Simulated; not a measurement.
# SrCl2: pressure against volume, fitted and tested on a withheld row

System: SrCl2, 1 Sr and 2 Cl in the cell, space group Fm-3m. From the study “SrCl2 (Fm-3m): a volume series of phonon spectra”.

Method: DFT PBE, scalar-relativistic, plane waves, PAW. Settings shared by all rows: cutoff 420 eV, 6×6×6 k-mesh, fixed occupations.

Each row is one run; the cell is scaled evenly and the fractional positions agree within 0.0002.

The table, with one value held back (times on 4 threads of Arm Neoverse V1, shared host):

| volume (Å³/atom) | pressure (GPa) | time |
| --- | --- | --- |
| 28.215 | 1.101 | 0.66 s |
| 28.652 | 0.530 | 0.5 s |
| 29.524 | -0.481 | 0.51 s |
| 29.961 | ? | 0.53 s |
| 30.542 | -1.468 | 0.52 s |

Choose a law, fit it, and give the withheld pressure (volume = 29.961 Å³/atom).

**Law.** The bulk modulus is B = −dP/d ln V, and it changes with volume, so the pressure is fitted as a parabola in u = ln(V/29.524). In symbols, P = c0 + c1 u + c2 u², with pressure in GPa.

**Fit.** Least squares on 4 rows gives c0 = -0.48148, c1 = -31.5737 and c2 = 73.0435.

| volume (Å³/atom) | u | computed | fit | computed − fit |
| --- | --- | --- | --- | --- |
| 28.215 | -0.04535 | 1.101 | 1.1006 | 0.0004 |
| 28.652 | -0.02998 | 0.530 | 0.5308 | -0.0008 |
| 29.524 | 0 | -0.481 | -0.4815 | 0.0005 |
| 30.542 | 0.033899 | -1.468 | -1.4679 | -0.0001 |

At V = 29.524, where u = 0, the slope gives B = −dP/d ln V = 31.6 GPa. The fit crosses zero pressure at u = -0.0147, V = 29.09 Å³/atom.

**Prediction.** At volume = 29.961 Å³/atom, u = 0.014693, so the law predicts -0.9296 GPa. The computed value is -0.928 GPa, 0.0016 above the prediction (0.2 % of it). The row lies between fitted rows, so this is an interpolation.

[Hosts, paths, dates, database ids (printed as entryN), source tags and the programs' standing remarks are cut or masked in the printed files.]

[A step with changed settings may run another functional than the one named; its input shows which.]
